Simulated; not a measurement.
# Preparing AlN (P6_3mc) as a host crystal, part 3 of 3

Aim: the runs on the perfect crystal AlN (P6_3mc) that a defect calculation needs first.

Plane-wave PAW DFT, r2SCAN; single point of the host's primitive cell on a dense mesh; PAW set soft_1 (the session's first sound run).

So far: The starting structure; Primitive cell on a dense mesh; Self-consistent run; Defect free supercell relaxed from its symmetric sites.

### 5. Defect free supercell relaxed from displaced atoms

This step: plane-wave PAW DFT, r2SCAN; relaxation of the defect-free supercell from random displacements, a test of the host's stability; PAW set soft_1.

The input, pristine.rattled/input.yaml:

```yaml
crystal:
  lattice:
    - [9.459359019, 8.73e-08, 0.0]
    - [-4.7296795851, 8.1920451703, 0.0]
    - [0.0, 0.0, 10.1058248848]
  atoms:
    - { symbol: Al, position: [0.2222222222, 0.1111111111, 0.2496016674] }
    - { symbol: Al, position: [0.1111111111, 0.2222222222, 0.4996016674] }
    - { symbol: "N", position: [0.2222222222, 0.1111111111, 0.4403983326] }
    - { symbol: "N", position: [0.1111111111, 0.2222222222, 0.1903983326] }
    - { symbol: Al, position: [0.2222222222, 0.1111111111, 0.7496016674] }
    - { symbol: Al, position: [0.1111111111, 0.2222222222, 0.9996016674] }
    - { symbol: "N", position: [0.2222222222, 0.1111111111, 0.9403983326] }
    - { symbol: "N", position: [0.1111111111, 0.2222222222, 0.6903983326] }
    - { symbol: Al, position: [0.2222222222, 0.4444444444, 0.2496016674] }
    - { symbol: Al, position: [0.1111111111, 0.5555555556, 0.4996016674] }
    - { symbol: "N", position: [0.2222222222, 0.4444444444, 0.4403983326] }
    - { symbol: "N", position: [0.1111111111, 0.5555555556, 0.1903983326] }
    - { symbol: Al, position: [0.2222222222, 0.4444444444, 0.7496016674] }
    - { symbol: Al, position: [0.1111111111, 0.5555555556, 0.9996016674] }
    - { symbol: "N", position: [0.2222222222, 0.4444444444, 0.9403983326] }
    - { symbol: "N", position: [0.1111111111, 0.5555555556, 0.6903983326] }
    - { symbol: Al, position: [0.2222222222, 0.7777777778, 0.2496016674] }
    - { symbol: Al, position: [0.1111111111, 0.8888888889, 0.4996016674] }
    - { symbol: "N", position: [0.2222222222, 0.7777777778, 0.4403983326] }
    - { symbol: "N", position: [0.1111111111, 0.8888888889, 0.1903983326] }
    - { symbol: Al, position: [0.2222222222, 0.7777777778, 0.7496016674] }
    - { symbol: Al, position: [0.1111111111, 0.8888888889, 0.9996016674] }
    - { symbol: "N", position: [0.2222222222, 0.7777777778, 0.9403983326] }
    - { symbol: "N", position: [0.1111111111, 0.8888888889, 0.6903983326] }
    - { symbol: Al, position: [0.5555555556, 0.1111111111, 0.2496016674] }
    - { symbol: Al, position: [0.4444444444, 0.2222222222, 0.4996016674] }
    - { symbol: "N", position: [0.5555555556, 0.1111111111, 0.4403983326] }
    - { symbol: "N", position: [0.4444444444, 0.2222222222, 0.1903983326] }
    - { symbol: Al, position: [0.5555555556, 0.1111111111, 0.7496016674] }
    - { symbol: Al, position: [0.4444444444, 0.2222222222, 0.9996016674] }
    - { symbol: "N", position: [0.5555555556, 0.1111111111, 0.9403983326] }
    - { symbol: "N", position: [0.4444444444, 0.2222222222, 0.6903983326] }
    - { symbol: Al, position: [0.5555555556, 0.4444444444, 0.2496016674] }
    - { symbol: Al, position: [0.4444444444, 0.5555555556, 0.4996016674] }
    - { symbol: "N", position: [0.5555555556, 0.4444444444, 0.4403983326] }
    - { symbol: "N", position: [0.4444444444, 0.5555555556, 0.1903983326] }
    - { symbol: Al, position: [0.5555555556, 0.4444444444, 0.7496016674] }
    - { symbol: Al, position: [0.4444444444, 0.5555555556, 0.9996016674] }
    - { symbol: "N", position: [0.5555555556, 0.4444444444, 0.9403983326] }
    - { symbol: "N", position: [0.4444444444, 0.5555555556, 0.6903983326] }
    - { symbol: Al, position: [0.5555555556, 0.7777777778, 0.2496016674] }
    - { symbol: Al, position: [0.4444444444, 0.8888888889, 0.4996016674] }
    - { symbol: "N", position: [0.5555555556, 0.7777777778, 0.4403983326] }
    - { symbol: "N", position: [0.4444444444, 0.8888888889, 0.1903983326] }
    - { symbol: Al, position: [0.5555555556, 0.7777777778, 0.7496016674] }
    - { symbol: Al, position: [0.4444444444, 0.8888888889, 0.9996016674] }
    - { symbol: "N", position: [0.5555555556, 0.7777777778, 0.9403983326] }
    - { symbol: "N", position: [0.4444444444, 0.8888888889, 0.6903983326] }
    - { symbol: Al, position: [0.8888888889, 0.1111111111, 0.2496016674] }
    - { symbol: Al, position: [0.7777777778, 0.2222222222, 0.4996016674] }
    - { symbol: "N", position: [0.8888888889, 0.1111111111, 0.4403983326] }
    - { symbol: "N", position: [0.7777777778, 0.2222222222, 0.1903983326] }
    - { symbol: Al, position: [0.8888888889, 0.1111111111, 0.7496016674] }
    - { symbol: Al, position: [0.7777777778, 0.2222222222, 0.9996016674] }
    - { symbol: "N", position: [0.8888888889, 0.1111111111, 0.9403983326] }
    - { symbol: "N", position: [0.7777777778, 0.2222222222, 0.6903983326] }
    - { symbol: Al, position: [0.8888888889, 0.4444444444, 0.2496016674] }
    - { symbol: Al, position: [0.7777777778, 0.5555555556, 0.4996016674] }
    - { symbol: "N", position: [0.8888888889, 0.4444444444, 0.4403983326] }
    - { symbol: "N", position: [0.7777777778, 0.5555555556, 0.1903983326] }
    - { symbol: Al, position: [0.8888888889, 0.4444444444, 0.7496016674] }
    - { symbol: Al, position: [0.7777777778, 0.5555555556, 0.9996016674] }
    - { symbol: "N", position: [0.8888888889, 0.4444444444, 0.9403983326] }
    - { symbol: "N", position: [0.7777777778, 0.5555555556, 0.6903983326] }
    - { symbol: Al, position: [0.8888888889, 0.7777777778, 0.2496016674] }
    - { symbol: Al, position: [0.7777777778, 0.8888888889, 0.4996016674] }
    - { symbol: "N", position: [0.8888888889, 0.7777777778, 0.4403983326] }
    - { symbol: "N", position: [0.7777777778, 0.8888888889, 0.1903983326] }
    - { symbol: Al, position: [0.8888888889, 0.7777777778, 0.7496016674] }
    - { symbol: Al, position: [0.7777777778, 0.8888888889, 0.9996016674] }
    - { symbol: "N", position: [0.8888888889, 0.7777777778, 0.9403983326] }
    - { symbol: "N", position: [0.7777777778, 0.8888888889, 0.6903983326] }
basis:
  ecutwfc: 500
  xc_grid: 2
hamiltonian:
  xc: r2scan
  pseudopotentials: { kind: paw, paw: { folder: soft_1 } }
kpoints:
  mp_grid: { grid: [1, 1, 1], shift: [0.25, 0.25, 0.25] }
scf:
  occupations: { method: fermi_dirac, width: 0.01 }
  max_iter: 80
output:
  forces: true
relax:
  f_tol: 0.01
  max_steps: 120
  random_displacement: { amplitude: 0.08, seed: 6067 }
checkpoint:
  write: "../pristine.rattled.run"
  compress: false
  write_wavefunctions: false
  write_every: 100000
```

Started as:

```console
$ dft run input.yaml --threads 4 --pin off --max-ram 7536MiB --backend cpu --events-out ev --progress --plain --runs-dir out
```

Numbers of over 12 decimals in the logs are rounded to 6 here.

The program printed:

```text
[...]
Crystal: 72 atoms, lattice volume = 783.115 Å³
Basis set: ecut = 500 eV, 19945 PW (Γ), exchange–correlation on 144×144×150 points (8 copies of the dense FFT grid, shifted against one another)
Bands: 216, of which v1, the nominal top of the filled ones, is band 144 counted from 1 (143 counted from 0)
Symmetry: 1 space group operations
k-points: 1
[...]
SCF iter   1: F=—  HF=-33456.471102 eV  |F-HF|=—  |Δ(HF+E_count)|=         —  Δρ=1.29e-1  dr2=1.65e2  dr2_τ=1.83e1  ethr=3.10e-3  ⟨swp⟩=6.0  Hψ=836  notcnv=0  defer=48
[...]
SCF iter   9: F=-33420.878433 eV  HF=-33420.878433 eV  |F-HF|=2.20e-8  |Δ(HF+E_count)|=   1.38e-7  Δρ=3.46e-6  dr2=5.87e-8  dr2_τ=5.41e-9  ethr=8.68e-10  ⟨swp⟩=3.0  Hψ=458  notcnv=0
SCF 1 converged in 9 iterations: F = -33420.878433 eV  dr2 = 5.87e-8
[...]
relax step   1: F+E_penalty+E_count = -33420.87843275 eV  Δ(F+E_penalty+E_count) = +0.000e0 eV  max|allowed force component| = 3.195e0 eV/Å  Δτ_max = 0.0000 Å  (9 SCF iters, dr2 threshold 2.50e-6 eV, accepted)
[...]
relax step   2: F+E_penalty+E_count = -33424.13653058 eV  Δ(F+E_penalty+E_count) = -3.258e0 eV  max|allowed force component| = 1.612e0 eV/Å  Δτ_max = 0.1025 Å  (6 SCF iters, dr2 threshold 1.00e-4 eV, accepted)
relax step   3: F+E_penalty+E_count = -33425.54265640 eV  Δ(F+E_penalty+E_count) = -1.406e0 eV  max|allowed force component| = 4.574e-2 eV/Å  Δτ_max = 0.0741 Å  (6 SCF iters, dr2 threshold 1.00e-4 eV, accepted)
relax step   4: F+E_penalty+E_count = -33425.54265866 eV  Δ(F+E_penalty+E_count) = -2.262e-6 eV  max|allowed force component| = 4.560e-2 eV/Å  Δτ_max = 0.0000 Å  (4 SCF iters, accepted)
relax step   5: F+E_penalty+E_count = -33425.54340130 eV  Δ(F+E_penalty+E_count) = -7.426e-4 eV  max|allowed force component| = 1.210e-2 eV/Å  Δτ_max = 0.0036 Å  (5 SCF iters, dr2 threshold 1.30e-7 eV, accepted)
SCF iter   1: F=—  HF=-33425.543995 eV  |F-HF|=—  |Δ(HF+E_count)|=         —  Δρ=3.84e-5  dr2=1.24e-5  dr2_τ=2.74e-5  ethr=4.93e-8  ⟨swp⟩=2.0  Hψ=349  notcnv=0  defer=16
[...]
SCF iter   4: F=-33425.543444 eV  HF=-33425.543444 eV  |F-HF|=2.60e-9  |Δ(HF+E_count)|=   2.50e-8  Δρ=1.76e-6  dr2=2.70e-8  dr2_τ=9.21e-10  ethr=3.47e-11  ⟨swp⟩=3.0  Hψ=458  notcnv=0
SCF 6 converged in 4 iterations: F = -33425.543444 eV  dr2 = 2.70e-8
relax step   6: F+E_penalty+E_count = -33425.54344439 eV  Δ(F+E_penalty+E_count) = -4.309e-5 eV  max|allowed force component| = 2.552e-3 eV/Å  Δτ_max = 0.0006 Å  (4 SCF iters, accepted)
[...]
SCF iter   2: F=-33425.543444 eV  HF=-33425.543444 eV  |F-HF|=8.08e-10  |Δ(HF+E_count)|=   3.35e-9  Δρ=1.08e-6  dr2=9.52e-9  dr2_τ=2.66e-10  ethr=9.37e-12  ⟨swp⟩=3.0  Hψ=365  notcnv=0
SCF 7 converged in 2 iterations: F = -33425.543444 eV  dr2 = 9.52e-9
SCF converged after 2 iterations
Free energy (F): -33425.543444 eV
[...]
Internal energy: -33425.543444 eV  (E = F + TS)
E sigma→0 (E₀):  -33425.543444 eV
Fermi energy:    9.190381 eV
[...]
--- Forces (eV/Å), atoms counted from 1 ---
  atom   1  Al     0.00004978    -0.00107044     0.00132109
  atom   2  Al     0.00036859     0.00009823     0.00052679
  atom   3  N     -0.00006822     0.00058677    -0.00019444
  atom   4  N     -0.00080990     0.00127947     0.00016675
  atom   5  Al    -0.00067725    -0.00002346     0.00060895
  atom   6  Al     0.00037269    -0.00090923     0.00046078
  atom   7  N     -0.00001253     0.00076512    -0.00051158
  atom   8  N      0.00030366     0.00001424     0.00032557
  atom   9  Al     0.00099391    -0.00136773    -0.00126815
  atom  10  Al     0.00082791    -0.00036965    -0.00076665
  atom  11  N     -0.00024131     0.00074886     0.00141151
  atom  12  N     -0.00072812     0.00116459     0.00037417
  atom  13  Al    -0.00137655    -0.00013371    -0.00028136
  atom  14  Al    -0.00021097    -0.00003384    -0.00067468
  atom  15  N     -0.00004451     0.00088895     0.00082160
  atom  16  N      0.00024601     0.00047242     0.00064977
  atom  17  Al     0.00021243    -0.00001060    -0.00102401
  atom  18  Al     0.00134593    -0.00104765    -0.00002965
  atom  19  N     -0.00073751     0.00108506     0.00022939
  atom  20  N      0.00001219     0.00039218     0.00029003
  atom  21  Al     0.00005485    -0.00046241    -0.00047975
  atom  22  Al     0.00003370    -0.00038089    -0.00021759
  atom  23  N     -0.00006733     0.00042224     0.00008426
  atom  24  N     -0.00025028     0.00032632     0.00025298
  atom  25  Al     0.00065808    -0.00042343     0.00121455
  atom  26  Al    -0.00085199     0.00066194     0.00033847
  atom  27  N      0.00013333     0.00013353    -0.00091529
  atom  28  N      0.00003061    -0.00026976    -0.00249226
  atom  29  Al    -0.00002063    -0.00024664     0.00015592
  atom  30  Al     0.00001956    -0.00013647     0.00185554
  atom  31  N      0.00033620     0.00021898    -0.00034614
  atom  32  N      0.00084240     0.00092231     0.00005335
  atom  33  Al     0.00017897     0.00115611     0.00125108
  atom  34  Al     0.00073834    -0.00010170    -0.00041532
  atom  35  N     -0.00066592    -0.00037149     0.00023837
  atom  36  N     -0.00026999     0.00035968     0.00091154
  atom  37  Al    -0.00025842    -0.00089461     0.00118691
  atom  38  Al    -0.00011978    -0.00020444    -0.00030193
  atom  39  N      0.00069436     0.00037190    -0.00134517
  atom  40  N      0.00039735     0.00066167    -0.00046781
[...]
atom  61  Al    -0.00069499    -0.00059198     0.00092651
  atom  62  Al    -0.00137612     0.00012730     0.00241601
  atom  63  N      0.00160362    -0.00000724    -0.00085331
  atom  64  N      0.00048862    -0.00009082    -0.00139458
  atom  65  Al    -0.00040657     0.00042032     0.00055770
  atom  66  Al     0.00141523    -0.00020829     0.00139327
  atom  67  N     -0.00156904     0.00094637    -0.00114950
  atom  68  N     -0.00036153     0.00081464     0.00048111
  atom  69  Al    -0.00006160    -0.00076326     0.00009897
  atom  70  Al    -0.00066150     0.00062407     0.00078184
  atom  71  N      0.00067633     0.00005257    -0.00041447
  atom  72  N     -0.00014744     0.00033423    -0.00168405
  max |Σ_I F_I| component: 7.55e-3 eV/Å
--- Relaxed structure (6 steps of the walk, 6 accepted, 0 SCFs on fresh bases) ---
  F+E_penalty+E_count = -33425.54344439 eV   max|allowed force component| = 2.552e-3 eV/Å
  atoms:
    - { symbol: Al, position: [0.221962, 0.110209, 0.250751] }
    - { symbol: Al, position: [0.110835, 0.221321, 0.500721] }
    - { symbol: N, position: [0.221779, 0.110380, 0.441238] }
    - { symbol: N, position: [0.111017, 0.221141, 0.191227] }
    - { symbol: Al, position: [0.221964, 0.110204, 0.750756] }
    - { symbol: Al, position: [0.110842, 0.221332, 1.000725] }
    - { symbol: N, position: [0.221776, 0.110377, 0.941242] }
    - { symbol: N, position: [0.111015, 0.221142, 0.691224] }
    - { symbol: Al, position: [0.221961, 0.443543, 0.250767] }
    - { symbol: Al, position: [0.110837, 0.554661, 0.500735] }
    - { symbol: N, position: [0.221775, 0.443710, 0.441236] }
    - { symbol: N, position: [0.111017, 0.554468, 0.191227] }
    - { symbol: Al, position: [0.221968, 0.443534, 0.750760] }
    - { symbol: Al, position: [0.110840, 0.554655, 1.000730] }
    - { symbol: N, position: [0.221779, 0.443711, 0.941235] }
    - { symbol: N, position: [0.111019, 0.554477, 0.691229] }
    - { symbol: Al, position: [0.221959, 0.776866, 0.250768] }
    - { symbol: Al, position: [0.110840, 0.888000, 0.500728] }
    - { symbol: N, position: [0.221780, 0.777043, 0.441243] }
    - { symbol: N, position: [0.111020, 0.887808, 0.191230] }
    - { symbol: Al, position: [0.221962, 0.776871, 0.750768] }
    - { symbol: Al, position: [0.110843, 0.887993, 1.000732] }
    - { symbol: N, position: [0.221780, 0.777044, 0.941245] }
    - { symbol: N, position: [0.111022, 0.887812, 0.691229] }
    - { symbol: Al, position: [0.555288, 0.110202, 0.250754] }
    - { symbol: Al, position: [0.444176, 0.221323, 0.500722] }
    - { symbol: N, position: [0.555112, 0.110379, 0.441244] }
    - { symbol: N, position: [0.444350, 0.221145, 0.191236] }
    - { symbol: Al, position: [0.555294, 0.110204, 0.750758] }
    - { symbol: Al, position: [0.444172, 0.221326, 1.000718] }
    - { symbol: N, position: [0.555108, 0.110377, 0.941242] }
    - { symbol: N, position: [0.444345, 0.221142, 0.691227] }
    - { symbol: Al, position: [0.555292, 0.443532, 0.250749] }
    - { symbol: Al, position: [0.444167, 0.554654, 0.500730] }
    - { symbol: N, position: [0.555116, 0.443717, 0.441236] }
    - { symbol: N, position: [0.444348, 0.554475, 0.191226] }
    - { symbol: Al, position: [0.555300, 0.443544, 0.750754] }
    - { symbol: Al, position: [0.444174, 0.554661, 1.000730] }
    - { symbol: N, position: [0.555108, 0.443714, 0.941245] }
    - { symbol: N, position: [0.444347, 0.554474, 0.691231] }
    - { symbol: Al, position: [0.555294, 0.776867, 0.250768] }
    - { symbol: Al, position: [0.444171, 0.887995, 0.500731] }
    - { symbol: N, position: [0.555117, 0.777044, 0.441248] }
    - { symbol: N, position: [0.444351, 0.887806, 0.191230] }
    - { symbol: Al, position: [0.555296, 0.776871, 0.750758] }
    - { symbol: Al, position: [0.444178, 0.887988, 1.000734] }
    - { symbol: N, position: [0.555118, 0.777048, 0.941244] }
    - { symbol: N, position: [0.444344, 0.887804, 0.691233] }
    - { symbol: Al, position: [0.888624, 0.110206, 0.250754] }
    - { symbol: Al, position: [0.777508, 0.221325, 0.500725] }
    - { symbol: N, position: [0.888440, 0.110373, 0.441242] }
    - { symbol: N, position: [0.777676, 0.221133, 0.191229] }
    - { symbol: Al, position: [0.888626, 0.110197, 0.750757] }
    - { symbol: Al, position: [0.777507, 0.221319, 1.000715] }
    - { symbol: N, position: [0.888447, 0.110384, 0.941246] }
    - { symbol: N, position: [0.777684, 0.221144, 0.691229] }
    - { symbol: Al, position: [0.888628, 0.443524, 0.250749] }
    - { symbol: Al, position: [0.777505, 0.554659, 0.500716] }
    - { symbol: N, position: [0.888453, 0.443715, 0.441242] }
    - { symbol: N, position: [0.777686, 0.554479, 0.191229] }
    - { symbol: Al, position: [0.888635, 0.443542, 0.750753] }
    - { symbol: Al, position: [0.777513, 0.554659, 1.000713] }
    - { symbol: N, position: [0.888440, 0.443713, 0.941241] }
    - { symbol: N, position: [0.777685, 0.554483, 0.691233] }
    - { symbol: Al, position: [0.888631, 0.776865, 0.250759] }
    - { symbol: Al, position: [0.777501, 0.887989, 0.500723] }
    - { symbol: N, position: [0.888454, 0.777044, 0.441247] }
    - { symbol: N, position: [0.777684, 0.887803, 0.191229] }
    - { symbol: Al, position: [0.888636, 0.776879, 0.750760] }
    - { symbol: Al, position: [0.777511, 0.887987, 1.000726] }
    - { symbol: N, position: [0.888449, 0.777050, 0.941241] }
    - { symbol: N, position: [0.777683, 0.887808, 0.691237] }
```

Elapsed: 63 s, on 4 threads of Arm Neoverse V1, shared host; peak memory 1.6 GiB; 4.1 min of CPU time.

The steps of the relaxation:

```tsv
step	energy less that of the first step (eV)	largest force component (eV/Å)
1	0.0000	3.1948
2	-3.2581	1.6122
3	-4.6642	0.0457
4	-4.6642	0.0456
5	-4.6650	0.0121
6	-4.6650	0.0026
```

The relaxation ends 65 meV an atom lower than the displaced start, with a largest force component of 0.0026 eV/Å.

### 6. Results

- supercell relaxed in its symmetry less the displaced and relaxed one: 0.000 eV
- energy an atom at one point at (¼, ¼, ¼) less that on the dense mesh: -0.014 eV

In words: Step 5: The energy fell by 4.665 eV from the randomly displaced start; the atoms end within 0.005 Å of the sites as typed, once the mean shift is taken out. The displaced cell ends within 0.01 eV of the symmetric one relaxed in its symmetry, so no lower structure shows in this supercell. All at zero temperature.

[Logs are printed without paths, hosts, clocks, repeated set-up lines and the standing remarks that a program may print on its own settings, such as how far it seeks lower states.]

[Hosts, paths, dates, database ids (printed as entryN), source tags and the programs' standing remarks are cut or masked in the printed files.]

[Runs of the host that timed out are not shown.]

[For some hosts the program warned that the k-mesh of the response run may be too coarse for force constants and the static dielectric constant; such warnings are not always shown.]
